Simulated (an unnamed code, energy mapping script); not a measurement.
# Spin model of LaCrSb3 from collinear orders, part 2 of 2

Aim: the exchange couplings of LaCrSb3 from the energies of a few collinear orders, and the ordering temperature that they give.

PBE; plane waves, collinear spin, no spin–orbit coupling.

So far. Step 5 (Compensated +−+− start in cell A (20 atoms)): The run ends antiferromagnetic, 18.87 meV a magnetic atom above the parallel order of its cell (energies taken at zero occupation width, not the printed F). Step 6 (Run 5 (uncompensated +++−; cell A, 20 atoms)): The run ends ferrimagnetic, 44.64 meV a magnetic atom above the parallel order of its cell (energies taken at zero occupation width, not the printed F).

In doubt: warnings of the run leave room for a lower electronic state (steps 7, 8, 9), so energies may not be the lowest and differences between runs may mislead.

### Step 7. Parallel start in cell B (40 atoms)

The parallel order again, as the reference for this cell.

File input.yaml:

```yaml
crystal:
  lattice:
    - [0.0, 0.0, -6.32443647]
    - [0.0, -12.4377344, 0.0]
    - [-13.38310124, 0.0, 0.0]
  atoms:
    - { symbol: La, position: [0.75, 0.24794873, 0.31051765] }
    - { symbol: La, position: [0.75, 0.74794873, 0.31051765] }
    - { symbol: La, position: [0.25, 0.25205127, 0.68948235] }
    - { symbol: La, position: [0.25, 0.75205127, 0.68948235] }
    - { symbol: La, position: [0.25, 0.00205127, 0.31051765] }
    - { symbol: La, position: [0.25, 0.50205127, 0.31051765] }
    - { symbol: La, position: [0.75, 0.49794873, 0.68948235] }
    - { symbol: La, position: [0.75, 0.99794873, 0.68948235] }
    - { symbol: Cr, position: [0.5, 0.125, 0.90956534], spin: 2.5 }
    - { symbol: Cr, position: [0.5, 0.625, 0.90956534], spin: 2.5 }
    - { symbol: Cr, position: [0.0, 0.375, 0.09043466], spin: 2.5 }
    - { symbol: Cr, position: [0.0, 0.875, 0.09043466], spin: 2.5 }
    - { symbol: Cr, position: [0.5, 0.375, 0.09043466], spin: 2.5 }
    - { symbol: Cr, position: [0.5, 0.875, 0.09043466], spin: 2.5 }
    - { symbol: Cr, position: [0.0, 0.125, 0.90956534], spin: 2.5 }
    - { symbol: Cr, position: [0.0, 0.625, 0.90956534], spin: 2.5 }
    - { symbol: Sb, position: [0.75, 0.19686863, 0.06326612] }
    - { symbol: Sb, position: [0.75, 0.69686863, 0.06326612] }
    - { symbol: Sb, position: [0.25, 0.30313137, 0.93673388] }
    - { symbol: Sb, position: [0.25, 0.80313137, 0.93673388] }
    - { symbol: Sb, position: [0.25, 0.05313137, 0.06326612] }
    - { symbol: Sb, position: [0.25, 0.55313137, 0.06326612] }
    - { symbol: Sb, position: [0.75, 0.44686863, 0.93673388] }
    - { symbol: Sb, position: [0.75, 0.94686863, 0.93673388] }
    - { symbol: Sb, position: [0.75, 0.000102567, 0.21691123] }
    - { symbol: Sb, position: [0.75, 0.500102568, 0.21691123] }
    - { symbol: Sb, position: [0.25, 0.499897432, 0.78308877] }
    - { symbol: Sb, position: [0.25, 0.999897432, 0.78308877] }
    - { symbol: Sb, position: [0.25, 0.249897433, 0.21691123] }
    - { symbol: Sb, position: [0.25, 0.749897433, 0.21691123] }
    - { symbol: Sb, position: [0.75, 0.250102568, 0.78308877] }
    - { symbol: Sb, position: [0.75, 0.750102568, 0.78308877] }
    - { symbol: Sb, position: [0.5, 0.125, 0.50145158] }
    - { symbol: Sb, position: [0.5, 0.625, 0.50145158] }
    - { symbol: Sb, position: [0.0, 0.375, 0.49854842] }
    - { symbol: Sb, position: [0.0, 0.875, 0.49854842] }
    - { symbol: Sb, position: [0.5, 0.375, 0.49854842] }
    - { symbol: Sb, position: [0.5, 0.875, 0.49854842] }
    - { symbol: Sb, position: [0.0, 0.125, 0.50145158] }
    - { symbol: Sb, position: [0.0, 0.625, 0.50145158] }
magnetization:
  spin_polarized: true
kpoints:
  mp_grid: { grid: [7, 4, 4] }
hamiltonian:
  xc: pbe
scf:
  occupations: { method: fermi_dirac, width: 0.1 }
output:
  eigenvalues: true
```

Started as:

```console
> dft run input.yaml --threads 8 --pin off --max-ram 61440MiB --backend cuda --events-out ev --progress --plain --runs-dir out
```

Numbers of over 12 decimals in the logs are rounded to 6 here.

The program printed:

```text
[...]
Crystal: 40 atoms, lattice volume = 1052.737 Å³
Basis set: ecut = 420 eV, 20565 PW (Γ)
Bands: 348, of which v1, the nominal top of the filled ones, is band 280 counted from 1 (279 counted from 0)
Symmetry: 16 space group operations
[...]
k-points: 36 of 112
[...]
Starting moments: Σ|m| = 20 μB on 8 of 40 sites
[...]
SCF iter  16: F=—  HF=-232670.424613 eV  |F-HF|=—  |Δ(HF+E_count)|=   1.98e-9  Δρ=9.42e-7 (↑9.42e-7 ↓6.53e-7)  dr2=8.01e-8  dr2_m=1.41e-9  M=20.875 μB ∫|m|=26.529 μB  β_m=0.98  ethr=5.09e-11  ⟨swp⟩=3.1  Hψ=48369  notcnv=0  defer=3
[...]
SCF 1 converged in 17 iterations: F = -232670.424613 eV  dr2 = 2.13e-8
[...]
SCF converged after 17 iterations
[...]
```

Wall time 29 s (1 × NVIDIA GB200 with 8 threads of Arm Neoverse V2, shared host); peak memory 2.3 GiB; 3 min of CPU time.

The run ends ferromagnetic. For each magnetic atom its energy differs from the parallel run of the first cell by 1.60 meV, an error that one common reference would have brought in.

### Step 8. Run 7 (compensated ++−−+−+−; cell B, 40 atoms)

This order reverses 1 of the 2 neighbours at 3.16 Å, 1 of the 2 neighbours at 3.94 Å and 3 of the 4 neighbours at 5.05 Å, counted for an average magnetic atom.

Changes to input.yaml since step 7:

```diff
@@ -16,8 +16,8 @@
     - { symbol: Cr, position: [0.5, 0.625, 0.90956534], spin: 2.5 }
-    - { symbol: Cr, position: [0.0, 0.375, 0.09043466], spin: 2.5 }
-    - { symbol: Cr, position: [0.0, 0.875, 0.09043466], spin: 2.5 }
+    - { symbol: Cr, position: [0.0, 0.375, 0.09043466], spin: -2.5 }
+    - { symbol: Cr, position: [0.0, 0.875, 0.09043466], spin: -2.5 }
     - { symbol: Cr, position: [0.5, 0.375, 0.09043466], spin: 2.5 }
-    - { symbol: Cr, position: [0.5, 0.875, 0.09043466], spin: 2.5 }
+    - { symbol: Cr, position: [0.5, 0.875, 0.09043466], spin: -2.5 }
     - { symbol: Cr, position: [0.0, 0.125, 0.90956534], spin: 2.5 }
-    - { symbol: Cr, position: [0.0, 0.625, 0.90956534], spin: 2.5 }
+    - { symbol: Cr, position: [0.0, 0.625, 0.90956534], spin: -2.5 }
     - { symbol: Sb, position: [0.75, 0.19686863, 0.06326612] }
```

The program printed:

```text
[...]
Crystal: 40 atoms, lattice volume = 1052.737 Å³
Basis set: ecut = 420 eV, 20565 PW (Γ)
Bands: 348, of which v1, the nominal top of the filled ones, is band 280 counted from 1 (279 counted from 0)
Symmetry: 1 space group operations
[...]
k-points: 58 of 112 (time reversal used)
[...]
Starting moments: Σ|m| = 20 μB on 8 of 40 sites
[...]
SCF iter  21: F=-232669.944700 eV  HF=-232669.944700 eV  |F-HF|=1.07e-8  |Δ(HF+E_count)|=   3.93e-9  Δρ=3.71e-7 (↑3.71e-7 ↓3.45e-7)  dr2=1.25e-8  dr2_m=1.05e-10  M=-0.000 μB ∫|m|=25.519 μB  ethr=1.17e-11  ⟨swp⟩=14.1  Hψ=200719  notcnv=0
SCF 1 converged in 21 iterations: F = -232669.944700 eV  dr2 = 1.25e-8
[...]
SCF converged after 21 iterations
[...]
```

Wall time 3.6 min (1 × NVIDIA GB200 with 8 threads); peak memory 42 GiB; 19 min of CPU time.

The run ends antiferromagnetic, 69.49 meV a magnetic atom above the parallel order of its cell (energies taken at zero occupation width, not the printed F).

### Step 9. Order 8: compensated +++−+−−−, cell B of 40 atoms

This order reverses 1 of the 2 neighbours at 3.16 Å, 1 of the 2 neighbours at 3.94 Å and 2 of the 4 neighbours at 5.05 Å, counted for an average magnetic atom.

Changes to input.yaml since step 8:

```diff
@@ -16,3 +16,3 @@
     - { symbol: Cr, position: [0.5, 0.625, 0.90956534], spin: 2.5 }
-    - { symbol: Cr, position: [0.0, 0.375, 0.09043466], spin: -2.5 }
+    - { symbol: Cr, position: [0.0, 0.375, 0.09043466], spin: 2.5 }
     - { symbol: Cr, position: [0.0, 0.875, 0.09043466], spin: -2.5 }
@@ -20,3 +20,3 @@
     - { symbol: Cr, position: [0.5, 0.875, 0.09043466], spin: -2.5 }
-    - { symbol: Cr, position: [0.0, 0.125, 0.90956534], spin: 2.5 }
+    - { symbol: Cr, position: [0.0, 0.125, 0.90956534], spin: -2.5 }
     - { symbol: Cr, position: [0.0, 0.625, 0.90956534], spin: -2.5 }
```

The program printed:

```text
[...]
Crystal: 40 atoms, lattice volume = 1052.737 Å³
Basis set: ecut = 420 eV, 20565 PW (Γ)
Bands: 348, of which v1, the nominal top of the filled ones, is band 280 counted from 1 (279 counted from 0)
Symmetry: 2 space group operations
[...]
k-points: 45 of 112 (time reversal used)
[...]
Starting moments: Σ|m| = 20 μB on 8 of 40 sites
[...]
SCF iter   1: F=—  HF=-232572.170356 eV  |F-HF|=—  |Δ(HF+E_count)|=         —  Δρ=1.51e-1 (↑1.51e-1 ↓1.51e-1)  dr2=3.35e3  dr2_m=2.46e1  M=-0.000 μB ∫|m|=6.446 μB  β_m=0.30  ethr=3.10e-3  ⟨swp⟩=6.6  Hψ=116272  notcnv=0
[...]
SCF iter   6: F=—  HF=-232670.257042 eV  |F-HF|=—  |Δ(HF+E_count)|=   7.51e-1  Δρ=2.58e-3 (↑2.58e-3 ↓2.58e-3)  dr2=9.03e-1  dr2_m=2.27e-2  M=0.001 μB ∫|m|=26.919 μB  β_m=0.64  ethr=1.29e-3  ⟨swp⟩=7.9  Hψ=67549  notcnv=0  defer=2054
[...]
SCF 1 converged in 21 iterations: F = -232670.192586 eV  dr2 = 7.22e-9
[...]
SCF converged after 21 iterations
[...]
```

The job ended after 66 s (1 × NVIDIA GB200 with 8 threads; peak memory 2.4 GiB; 7.4 min of CPU time).

The run ends antiferromagnetic, 33.15 meV a magnetic atom above the parallel order of its cell (energies taken at zero occupation width, not the printed F).

### Step 10. From energies to couplings

Each energy difference is a sum of couplings weighted by the pairs that the order reverses. A few near shells are fitted to the differences by least squares. Energies are those extrapolated to zero occupation width, not the free energies F.

The orders that converged (zero: parallel moments in the same cell):

```
                         order  atoms  energy (meV a magnetic atom)  moments (μB)  moments kept as typed  opposed neighbours at 3.16, 3.94, 5.05 Å
            parallel in cell A     20                          0.00          2.71                    yes                                   0, 0, 0
    compensated ++−− in cell A     20                         25.72          2.68                    yes                                   2, 2, 0
    compensated +−−+ in cell A     20                        147.89          2.55                    yes                                   0, 2, 4
    compensated +−+− in cell A     20                         18.87          2.70                    yes                                   2, 0, 4
  uncompensated +++− in cell A     20                         44.64  2.58 to 2.78                    yes                                   1, 1, 2
            parallel in cell B     40                          0.00          2.71                    yes                                   0, 0, 0
compensated ++−−+−+− in cell B     40                         69.49  2.55 to 2.77                    yes                                   1, 1, 3
compensated +++−+−−− in cell B     40                         33.15  2.69 to 2.78                    yes                                   1, 1, 2
```

Fitted to E = −Σ J e·e over ordered pairs of unit vectors (J > 0 favours parallel moments):

```
 pair  distance (Å)  neighbours  J (meV)
Cr–Cr          3.16           2    -3.61
Cr–Cr          3.94           2     19.3
Cr–Cr          5.05           4     8.77
Cr–Cr          6.22           2     2.19
Cr–Cr          6.98           4    -4.70
```

These orders cannot tell some unfitted shells from fitted ones: the value at 3.16 Å holds J(3.16) + J(9.49), the value at 3.94 Å holds J(3.94) + 2 J(7.45) and the value at 6.22 Å holds J(6.22) + 2 J(8.87); other unfitted shells add to the values wholly or in part. No temperature is drawn.

The script's first fit left out a shell that the energies need; these couplings were computed anew from the same energies.

### Step 11. Beside the first set of runs

The first set of orders, under PBEsol, took 6.7 min of wall time summed over its finished orders (seed run apart), these 7.2 min.

```
        quantity  this set  first set
J at 3.16 Å, meV     -3.61      -2.12
J at 3.94 Å, meV      19.3       19.6
J at 5.05 Å, meV      8.77       8.61
J at 6.22 Å, meV      2.19       2.68
J at 6.98 Å, meV     -4.70      -4.91
```

The coupling that led in the first set goes from 19.6 to 19.3 meV.

### Step 12. Outcome

| Property | Result |
| --- | --- |
| lowest order tried | parallel |
| largest fitted value (a combination of shells), Cr–Cr at 3.94 Å | 19.3 meV |

In words: Of the orders tried, LaCrSb3 prefers parallel moments under PBE. How the layers stack magnetically is not fixed by these couplings. The coupling at 3.94 Å is 0.98 times that of the first set, at 1.1 times the wall time. The largest fitted value is 19 meV, at 3.94 Å. It is a combination of shells that these orders cannot split, so neither its size nor its sign can be laid on that pair alone. The orders also reverse pairs at 7.45 Å, which are not fitted, so the fitted values hold their part too. No fitted order reverses the pairs at 6.32 Å, so their coupling is unknown and is set to zero in the model. The 6 differences hold only 5 independent equations for a pair model, so the fit of 5 couplings has none to spare and its small miss tests the pair form alone. In the fitted orders moments change by up to 6.1 % against the parallel run of the same cell, so the mapping is rough. Every order is gapless on its mesh at this level. In a metal exchange reaches farther, and a short model of fixed moments is less apt. With a near shell that the orders cannot separate, no temperature is given.

[Logs and program files are shortened in this print: banners, set-up blocks, solver, clock and traceback lines can be left out without a mark of their own.]

[Logs are printed without paths, hosts, clocks, repeated set-up lines and the standing remarks that a program may print on its own settings, such as how far it seeks lower states.]

[Hosts, paths, dates, database ids (printed as entryN), source tags and the programs' standing remarks are cut or masked in the printed files.]

[Where a cell is said to come from a database of computed structures, the database is the Materials Project.]
